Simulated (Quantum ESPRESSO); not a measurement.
**Angle-resolved view of monolayer GeSe, strain +1 %**

Wanted: the bands by layer, the work function or ionisation potential, and valence spectra of monolayer GeSe, strain +1 %.

Program: Quantum ESPRESSO 7.5. Level of theory: DFT, PBEsol, plane waves, ultrasoft GBRV pseudopotentials, scalar-relativistic. Results are calculated unless marked as measured.

### Step 1. Starting point

The cell holds 4 atoms: 2 Ge and 2 Se. Its edges and angles: a = 3.858 Å, b = 4.424 Å, c = 17.784 Å, α = 90.0°, β = 90.0°, γ = 90.0°. It derives from GeSe. How the cell was made: sheets cut from a layered crystal; 1 sheet; biaxial strain (%): 1. Regions: L1, 2 atoms (1 Se and 1 Ge); L2, 2 atoms (1 Ge and 1 Se). Vacuum lies along c.

### Step 2. Relaxation

The cut or typed positions aren't at rest, and spectra shift with geometry, so the relaxation comes first. A dispersion term is on.

Contents of relax.in:

```
&control
  calculation = 'relax'
  prefix = 'pes'
  outdir = './tmp'
  pseudo_dir = './pp'
  tprnfor = .true.
  nstep = 45
  forc_conv_thr = 0.00117
/
&system
  ibrav = 0
  nat = 4
  ntyp = 2
  ecutwfc = 40.0
  ecutrho = 200.0
  occupations = 'smearing'
  nbnd = 28
  smearing = 'fd'
  degauss = 0.00147
  vdw_corr = 'dft-d3'
  dftd3_version = 4
/
&electrons
  conv_thr = 2.4e-08
  mixing_beta = 0.3
  electron_maxstep = 120
  mixing_mode = 'local-TF'
/
&ions
/
ATOMIC_SPECIES
Ge 72.6300 ge_pbesol_v1.4.uspp.F.UPF
Se 78.9710 se_pbesol_v1.uspp.F.UPF
CELL_PARAMETERS angstrom
 3.858200000 0.000000000 0.000000000
 0.000000000 4.423800000 0.000000000
 0.000000000 0.000000000 17.783820000
ATOMIC_POSITIONS crystal
Ge 0.250000000 0.394000000 0.578268336
Se 0.750000000 0.003000000 0.561886591
Se 0.250000000 0.503000000 0.438113409
Ge 0.750000000 0.894000000 0.421731664
K_POINTS automatic
6 6 1 0 0 0
```

Launch:

```sh
> OMP_NUM_THREADS=1 mpirun -n 4 pw.x -nk 4 -in relax.in > relax.out
```

The log of the run:

```text
Program PWSCF v.7.5 starts

     This program is part of the open-source Quantum ESPRESSO suite
     for quantum simulation of materials; please cite
         "P. Giannozzi et al., J. Phys.:Condens. Matter 21 395502 (2009);
         "P. Giannozzi et al., J. Phys.:Condens. Matter 29 465901 (2017);
         "P. Giannozzi et al., J. Chem. Phys. 152 154105 (2020);
          URL
     in publications or presentations arising from this work. More details at

     Parallel version (MPI & OpenMP), running on       4 processor cores
     Number of MPI processes:                 4
     Threads/MPI process:                     1

     MPI processes distributed on     1 nodes
     5279 MiB available memory on the printing compute node when the environment starts

     Current dimensions of program PWSCF are:
     Max number of different atomic species (ntypx) = 10
     Max number of k-points (npk) =  40000
     Max angular momentum in pseudopotentials (lmaxx) =  4
     Message from routine setup:
     using ibrav=0 with symmetry is DISCOURAGED, use correct ibrav instead

     K-points division:     npool     =       4
     Subspace diagonalization in iterative solution of the eigenvalue problem:
     a serial algorithm will be used

     G-vector sticks info
     --------------------
     sticks:   dense  smooth     PW     G-vecs:    dense   smooth      PW
     Sum         965     777    231                97771    70075   11263

     Using Slab Decomposition

     bravais-lattice index     =            0
     lattice parameter (alat)  =       7.2909  a.u.
     unit-cell volume          =    2048.3392 (a.u.)^3
     number of atoms/cell      =            4
     number of atomic types    =            2
     number of electrons       =        40.00
     number of Kohn-Sham states=           28
     kinetic-energy cutoff     =      40.0000  Ry
     charge density cutoff     =     200.0000  Ry
     scf convergence threshold =      2.4E-08
     mixing beta               =       0.3000
     number of iterations used =            8  local-TF  mixing
     energy convergence thresh.=      1.0E-04
     force convergence thresh. =      1.2E-03
     Exchange-correlation= SLA  PW   PSX  PSC
                           (   1   4  10   8   0   0   0)
     nstep                     =           45

     celldm(1)=   7.290941  celldm(2)=   0.000000  celldm(3)=   0.000000
     celldm(4)=   0.000000  celldm(5)=   0.000000  celldm(6)=   0.000000

     crystal axes: (cart. coord. in units of alat)
               a(1) = (   1.000000   0.000000   0.000000 )
               a(2) = (   0.000000   1.146597   0.000000 )
               a(3) = (   0.000000   0.000000   4.609357 )

     reciprocal axes: (cart. coord. in units 2 pi/alat)
               b(1) = (  1.000000  0.000000  0.000000 )
               b(2) = (  0.000000  0.872146  0.000000 )
               b(3) = (  0.000000  0.000000  0.216950 )

     PseudoPot. # 1 for Ge read from file:
     ./pp/ge_pbesol_v1.4.uspp.F.UPF
     Pseudo is Ultrasoft + core correction, Zval = 14.0
     Generated by new atomic code, or converted to UPF format
     Using radial grid of  873 points,  6 beta functions with:
                l(1) =   0
                l(2) =   0
                l(3) =   1
                l(4) =   1
                l(5) =   2
                l(6) =   2
     Q(r) pseudized with  8 coefficients,  rinner =    1.400   1.400   1.400
                                                       1.400   1.400

     PseudoPot. # 2 for Se read from file:
     ./pp/se_pbesol_v1.uspp.F.UPF
     Pseudo is Ultrasoft + core correction, Zval =  6.0
     Generated by new atomic code, or converted to UPF format
     Using radial grid of  877 points,  6 beta functions with:
                l(1) =   0
                l(2) =   0
                l(3) =   1
                l(4) =   1
                l(5) =   2
                l(6) =   2
     Q(r) pseudized with  8 coefficients,  rinner =    1.300   1.300   1.300
                                                       1.300   1.300

     atomic species   valence    mass     pseudopotential
     Ge               14.00    72.63000     Ge( 1.00)
     Se                6.00    78.97100     Se( 1.00)

      4 Sym. Ops. (no inversion) found ( 3 have fractional translation)

   Cartesian axes

     site n.     atom                  positions (alat units)
         1        Ge     tau(   1) = (   0.2500000   0.4517592   2.6654450  )
         2        Se     tau(   2) = (   0.7500000   0.0034398   2.5899357  )
         3        Se     tau(   3) = (   0.2500000   0.5767382   2.0194210  )
         4        Ge     tau(   4) = (   0.7500000   1.0250576   1.9439117  )

     --------------------------------------------
     DFT-D3 Dispersion Correction (3-body terms):
     --------------------------------------------
       Reference C6 values for interpolation:

         atom   Coordination number   C6
         Ge         0.000           727.09
         Ge         0.943           633.70
         Ge         1.945           573.31
         Ge         2.919           459.90
         Ge         3.897           360.58
         Se         0.000           427.35
         Se         0.990           427.57
         Se         1.981           421.05

       Values used:

         atom   Coordination number  R0_AB[au]  C6      C8
         Ge         3.013            3.649    456.37  42032.97
         Se         3.131            3.332    421.05  29958.36
         Se         3.131            3.332    421.05  29958.36
         Ge         3.013            3.649    456.37  42032.97

         Molecular C6 ( Ry / a.u.^6 ) =      7002.63

     number of k points=    16  Fermi-Dirac smearing, width (Ry)=  0.0015
                       cart. coord. in units 2pi/alat
        k(    1) = (   0.0000000   0.0000000   0.0000000), wk =   0.0555556
        k(    2) = (   0.0000000   0.1453577   0.0000000), wk =   0.1111111
        k(    3) = (   0.0000000   0.2907154   0.0000000), wk =   0.1111111
        k(    4) = (   0.0000000  -0.4360731   0.0000000), wk =   0.0555556
        k(    5) = (   0.1666667   0.0000000   0.0000000), wk =   0.1111111
        k(    6) = (   0.1666667   0.1453577   0.0000000), wk =   0.2222222
        k(    7) = (   0.1666667   0.2907154   0.0000000), wk =   0.2222222
        k(    8) = (   0.1666667  -0.4360731   0.0000000), wk =   0.1111111
        k(    9) = (   0.3333333   0.0000000   0.0000000), wk =   0.1111111
        k(   10) = (   0.3333333   0.1453577   0.0000000), wk =   0.2222222
        k(   11) = (   0.3333333   0.2907154   0.0000000), wk =   0.2222222
[...]
CASE: energy            _new < energy            _old

     new trust radius        =       0.0791131416 bohr
     new conv_thr            =       0.0000000018 Ry

ATOMIC_POSITIONS (crystal)
Ge               0.2500000000        0.3959267435        0.5671259447
Se               0.7500000000        0.0010732565        0.5706784031
Se               0.2500000000        0.5010732565        0.4293215969
Ge               0.7500000000        0.8959267435        0.4328740553

     XML data file
     NEW-OLD atomic charge density approx. for the potential

[...]
per-process dynamical memory:    91.0 Mb

     Self-consistent Calculation

[...]
End of self-consistent calculation

[...]
k = 0.0000-0.4361 0.0000 (  8760 PWs)   bands (ev):

[...]
k = 0.1667-0.4361 0.0000 (  8770 PWs)   bands (ev):

[...]
k = 0.3333 0.0000 0.0000 (  8773 PWs)   bands (ev):

[...]
k = 0.3333 0.1454 0.0000 (  8753 PWs)   bands (ev):

[...]
k = 0.3333 0.2907 0.0000 (  8728 PWs)   bands (ev):

[...]
k = 0.3333-0.4361 0.0000 (  8704 PWs)   bands (ev):

[...]
k =-0.5000 0.0000 0.0000 (  8730 PWs)   bands (ev):

[...]
k =-0.5000 0.1454 0.0000 (  8758 PWs)   bands (ev):

[...]
2.4985   2.4985   5.2128   5.2128

          k =-0.5000 0.2907 0.0000 (  8756 PWs)   bands (ev):

[...]
4.2566   4.2566   4.8828   4.8828

          k =-0.5000-0.4361 0.0000 (  8744 PWs)   bands (ev):

[...]
4.4245   4.4245   5.6496   5.6496

     the Fermi energy is    -0.5698 ev

!    total energy              =    -513.08485404 Ry
[...]
smearing contrib. (-TS)   =      -0.00000000 Ry
     internal energy E=F+TS    =    -513.08485404 Ry

     The total energy is F=E-TS. E is the sum of the following terms:
     one-electron contribution =   -1312.13422442 Ry
     hartree contribution      =     675.38741409 Ry
     xc contribution           =    -173.85210761 Ry
     ewald contribution        =     297.56758464 Ry
     DFT-D3 Dispersion         =      -0.05352074 Ry

     convergence has been achieved in   8 iterations

[...]
Forces acting on atoms (cartesian axes, Ry/au):

     atom    1 type  1   force =     0.00000000    0.00338774    0.00527579
     atom    2 type  2   force =    -0.00000000   -0.00338774    0.00306188
     atom    3 type  2   force =     0.00000000   -0.00338774   -0.00306188
     atom    4 type  1   force =     0.00000000    0.00338774   -0.00527579

     Total force =     0.010969     Total SCF correction =     0.000211
     Energy error            =      7.0E-04 Ry
     Gradient error          =      5.3E-03 Ry/Bohr

     number of scf cycles    =  10
     number of bfgs steps    =   9

     energy             old  =    -513.0841543835 Ry
     energy             new  =    -513.0848540421 Ry

     CASE: energy            _new < energy            _old

     new trust radius        =       0.0280701354 bohr
     new conv_thr            =       0.0000000011 Ry

ATOMIC_POSITIONS (crystal)
Ge               0.2500000000        0.3969826759        0.5679188264
Se               0.7500000000        0.0000173241        0.5708226750
Se               0.2500000000        0.5000173241        0.4291773250
Ge               0.7500000000        0.8969826759        0.4320811736

     XML data file
     NEW-OLD atomic charge density approx. for the potential

[...]
per-process dynamical memory:    91.0 Mb

     Self-consistent Calculation

[...]
total energy              =    -513.08513743 Ry
     estimated scf accuracy    <       0.00006001 Ry

     iteration #  2     ecut=    40.00 Ry     beta= 0.30
     Davidson diagonalization with overlap
     ethr =  1.50E-07,  avg # of iterations =  1.9

     negative rho (up, down):  3.503E-04 0.000E+00

     total cpu time spent up to now is      401.8 secs

     total energy              =    -513.08512596 Ry
     estimated scf accuracy    <       0.00003468 Ry

     iteration #  3     ecut=    40.00 Ry     beta= 0.30
     Davidson diagonalization with overlap
     ethr =  8.67E-08,  avg # of iterations =  2.0

     negative rho (up, down):  3.392E-04 0.000E+00

     total cpu time spent up to now is      405.6 secs

     total energy              =    -513.08513150 Ry
     estimated scf accuracy    <       0.00000176 Ry

     iteration #  4     ecut=    40.00 Ry     beta= 0.30
     Davidson diagonalization with overlap
     ethr =  4.39E-09,  avg # of iterations =  4.9

     negative rho (up, down):  3.354E-04 0.000E+00

     total cpu time spent up to now is      410.0 secs

     total energy              =    -513.08513224 Ry
     estimated scf accuracy    <       0.00000094 Ry

     iteration #  5     ecut=    40.00 Ry     beta= 0.30
     Davidson diagonalization with overlap
     ethr =  2.35E-09,  avg # of iterations =  2.0

     negative rho (up, down):  3.379E-04 0.000E+00

     total cpu time spent up to now is      413.9 secs

     total energy              =    -513.08513237 Ry
     estimated scf accuracy    <       0.00000012 Ry

     iteration #  6     ecut=    40.00 Ry     beta= 0.30
     Davidson diagonalization with overlap
     ethr =  3.06E-10,  avg # of iterations =  1.1

     negative rho (up, down):  3.668E-04 0.000E+00

     total cpu time spent up to now is      417.5 secs

     total energy              =    -513.08513234 Ry
     estimated scf accuracy    <       0.00000008 Ry

     iteration #  7     ecut=    40.00 Ry     beta= 0.30
     Davidson diagonalization with overlap
     ethr =  1.95E-10,  avg # of iterations =  2.0

     negative rho (up, down):  3.717E-04 0.000E+00

     total cpu time spent up to now is      421.3 secs

     total energy              =    -513.08513233 Ry
     estimated scf accuracy    <       0.00000002 Ry

     iteration #  8     ecut=    40.00 Ry     beta= 0.30
     Davidson diagonalization with overlap
     ethr =  4.48E-11,  avg # of iterations =  1.3

     negative rho (up, down):  3.903E-04 0.000E+00

     total cpu time spent up to now is      425.0 secs

     total energy              =    -513.08513230 Ry
     estimated scf accuracy    <       0.00000001 Ry

     iteration #  9     ecut=    40.00 Ry     beta= 0.30
     Davidson diagonalization with overlap
     ethr =  2.82E-11,  avg # of iterations =  2.0

     negative rho (up, down):  3.920E-04 0.000E+00

     total cpu time spent up to now is      428.1 secs

     End of self-consistent calculation

          k = 0.0000 0.0000 0.0000 (  8797 PWs)   bands (ev):

[...]
3.0727   3.7550   4.1088   4.3787

          k = 0.0000 0.1454 0.0000 (  8757 PWs)   bands (ev):

[...]
3.2751   3.6792   3.9630   3.9680

          k = 0.0000 0.2907 0.0000 (  8759 PWs)   bands (ev):

[...]
2.4845   2.9845   3.9244   4.5717

          k = 0.0000-0.4361 0.0000 (  8760 PWs)   bands (ev):

   -25.5490 -25.5490 -25.5477 -25.5477 -25.5241 -25.5241 -25.5141 -25.5141
   -25.5069 -25.5069 -14.4214 -14.4214  -9.1532  -9.1532  -3.8531  -3.8531
    -3.0336  -3.0336  -1.4785  -1.4785   0.6297   0.6297   1.6504   1.6504
     1.9379   1.9379   4.9184   4.9184

          k = 0.1667 0.0000 0.0000 (  8755 PWs)   bands (ev):

   -25.5521 -25.5495 -25.5456 -25.5439 -25.5291 -25.5222 -25.5166 -25.5132
   -25.5086 -25.5034 -15.1304 -13.8194  -8.8939  -7.3605  -5.0395  -4.6283
    -4.1952  -3.1508  -2.3653  -1.7892   0.6398   1.5346   2.2682   2.3268
     3.3395   3.5237   4.0245   4.1480

          k = 0.1667 0.1454 0.0000 (  8767 PWs)   bands (ev):

   -25.5517 -25.5497 -25.5459 -25.5443 -25.5282 -25.5223 -25.5164 -25.5134
   -25.5082 -25.5038 -15.0138 -13.8427  -9.0367  -7.6976  -5.1028  -4.8902
    -3.5202
```

It took 7.8 min on 4 MPI ranks of Arm Neoverse N1, shared host.

Relaxation path:

```
step  energy less that of the first step (eV)  largest force (eV/Å)
   1                                   0.0000                0.3569
   2                                  -0.0049                0.3008
   3                                  -0.0096                0.2533
   4                                  -0.0154                0.1871
   5                                  -0.0223                0.1710
   6                                  -0.0293                0.2489
   7                                  -0.0354                0.3091
   8                                  -0.0437                0.3286
   9                                  -0.0537                0.2696
  10                                  -0.0633                0.1612
  11                                  -0.0670                0.0521
  12                                  -0.0675                0.0273
```

The atoms that moved most (Å):

```
atom     dx      dy      dz  length
 Ge4  0.000   0.015   0.175   0.175
 Ge1  0.000   0.015  -0.175   0.175
 Se3  0.000  -0.015  -0.155   0.155
 Se2  0.000  -0.015   0.155   0.155
```

The relaxed structure:

```cif
data_structure
_symmetry_space_group_name_H-M 'P 1'
_symmetry_Int_Tables_number 1
_cell_length_a 3.8582
_cell_length_b 4.4238
_cell_length_c 17.7838
_cell_angle_alpha 90.000
_cell_angle_beta 90.000
_cell_angle_gamma 90.000
_cell_volume 303.53
loop_
_atom_site_label
_atom_site_type_symbol
_atom_site_fract_x
_atom_site_fract_y
_atom_site_fract_z
_atom_site_occupancy
Ge1 Ge 0.25000 0.39737 0.56845 1
Se2 Se 0.75000 0.99963 0.57059 1
Se3 Se 0.25000 0.49963 0.42941 1
Ge4 Ge 0.75000 0.89737 0.43155 1
```

This step gave:

```yaml
free_energy: -6980.8793 eV
fermi_energy: -0.6060 eV
gap_on_the_k_mesh: 1.344 eV
```

The relaxation ends 17 meV an atom lower, with a largest force of 0.027 eV/Å.

[end of part 1 of 5]

[Logs are printed without paths, hosts, clocks, repeated set-up lines and the standing remarks that a program may print on its own settings, such as how far it seeks lower states.]

[Hosts, paths, dates, database ids (printed as entryN), source tags and the programs' standing remarks are cut or masked in the printed files.]

[Maps of the electrostatic potential energy from the unnamed code leave out the sawtooth potential of an applied field or a dipole correction, so their vacuum need not be flat; work functions include it.]
